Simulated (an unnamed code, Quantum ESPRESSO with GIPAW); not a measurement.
# Si2N2O (Sinoite): working out the 17O quadrupolar coupling

A plane-wave PAW calculation (PBEsol, the unnamed code) gives this electric field gradient, in 10²¹ V/m² and Cartesian axes, at one O site of Si2N2O (Sinoite) (atom 5; bridging Si-O-Si, 147°; site symmetry m):

```
      8.9507        0.0000        0.0000
      0.0000       -4.7480        0.3007
      0.0000        0.3007       -4.2027
```

17O has spin 5/2, Q = -0.02558 barn and |γ|/2π = 5.7742 MHz/T. The cell is the Cmc2_1 form of a database entry, atoms relaxed, static and at 0 K. The PAW files were made for PBE.

**Task.** Find C_Q, η_Q and ν_Q, and the shift and width of the central transition under fast MAS at 11.7 T and 20 T.

1. The tensor is symmetric and traceless. Its eigenvalues, ordered by size, are V_xx = -4.0694, V_yy = -4.8813 and V_zz = 8.9507.

2. η_Q = (V_xx − V_yy)/V_zz = 0.091.

3. C_Q = eQV_zz/h. One unit of 10²¹ V/m² with one barn gives 24.18 MHz, so C_Q = 24.18 × −0.02558 × 8.9507 = -5.536 MHz. A spectrum shows its size, not its sign.

4. ν_Q = 3C_Q/[2I(2I−1)] = 0.830 MHz in size, and P_Q = |C_Q|√(1 + η²/3) = 5.544 MHz.

5. The resonances lie at ν0 = 67.56 and 115.48 MHz, so ν_Q/ν0 is 0.012 at most and second order holds. The centre of gravity moves by δ_Q = −(3/40)(P_Q/ν0)² F × 10⁶ ppm, with F = [I(I+1) − 3/4]/[I²(2I−1)²] = 0.08: -40.4 ppm at 11.7 T and -13.8 ppm at 20 T.

6. Summing the second-order term over orientations gives a full width of 88.9 ppm (6.0 kHz) and 30.4 ppm (3.5 kHz). In ppm both fall as 1/B²: (11.7/20)² = 0.342. The spinning rate must pass the static width for this shape to show cleanly.

Cost of the run (unnamed code, SCF and fields at the nuclei, PBEsol, Si2N2O, 10 atoms, k-mesh 4×4×4, cutoff 420 eV): 5.5 s of wall time on 4 threads of Arm Neoverse V1, shared host.

[Banner, clock, file and message-heading lines were taken out of the pw.x and gipaw.x logs.]

[Logs are printed without paths, hosts, clocks, repeated set-up lines and the standing remarks that a program may print on its own settings, such as how far it seeks lower states.]

[Hosts, paths, dates, database ids (printed as entryN), source tags and the programs' standing remarks are cut or masked in the printed files.]

[This study's Quantum ESPRESSO runs used a patched development version (8.0dev).]
